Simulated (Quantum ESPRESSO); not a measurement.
# CaF2 (Fluorite): pressure against volume, fitted and tested on a withheld row

System: CaF2 (Fluorite), 1 Ca and 2 F in the cell, space group Fm-3m. From the study “CaF2 (Fluorite): phonons under pressure, with a fit”.

Method: DFT LDA, scalar-relativistic, plane waves, PseudoDojo norm-conserving pseudopotentials (Quantum ESPRESSO 7.5). Settings shared by all rows: cutoff 92 Ry, 8×8×8 k-mesh, fixed occupations, SCF threshold 1.00e-12 Ry.

Each row is one run; the cell is scaled evenly and the fractional positions agree within 0.0002.

The table, with one value held back (times on 4 MPI ranks of Arm Neoverse V1, shared host):

| volume (Å³/atom) | pressure (GPa) | time |
| --- | --- | --- |
| 10.887 | 19.99 | 11 s |
| 11.134 | 15.99 | 11 s |
| 11.413 | 11.99 | 12 s |
| 11.732 | ? | 13 s |
| 12.104 | 3.99 | 13 s |
| 12.55 | -0.01 | 14 s |
| 13.107 | -4.00 | 14 s |

**Question.** Fit the rows given and predict the pressure at volume = 11.732 Å³/atom.

**Law.** The bulk modulus is B = −dP/d ln V, and it changes with volume, so the pressure is fitted as a parabola in u = ln(V/11.732). In symbols, P = c0 + c1 u + c2 u², with pressure in GPa.

**Fit.** Least squares on 6 rows gives c0 = 8.0246, c1 = -138.662 and c2 = 275.333.

| volume (Å³/atom) | u | computed | fit | computed − fit |
| --- | --- | --- | --- | --- |
| 10.887 | -0.074751 | 19.99 | 19.928 | 0.062 |
| 11.134 | -0.052317 | 15.99 | 16.033 | -0.043 |
| 11.413 | -0.027567 | 11.99 | 12.056 | -0.066 |
| 12.104 | 0.031216 | 3.99 | 3.964 | 0.026 |
| 12.55 | 0.067401 | -0.01 | -0.070 | 0.060 |
| 13.107 | 0.11083 | -4.00 | -3.961 | -0.039 |

At V = 11.732, where u = 0, the slope gives B = −dP/d ln V = 139 GPa. The fit crosses zero pressure at u = 0.0667, V = 12.54 Å³/atom.

**Prediction.** At volume = 11.732 Å³/atom, u = 0, so the law predicts 8.025 GPa. The computed value is 7.99 GPa, 0.035 below the prediction (0.4 % of it). The row lies between fitted rows, so this is an interpolation. The miss is smaller than the rms residual of the fit, 0.051.

[Hosts, paths, dates, database ids (printed as entryN), source tags and the programs' standing remarks are cut or masked in the printed files.]
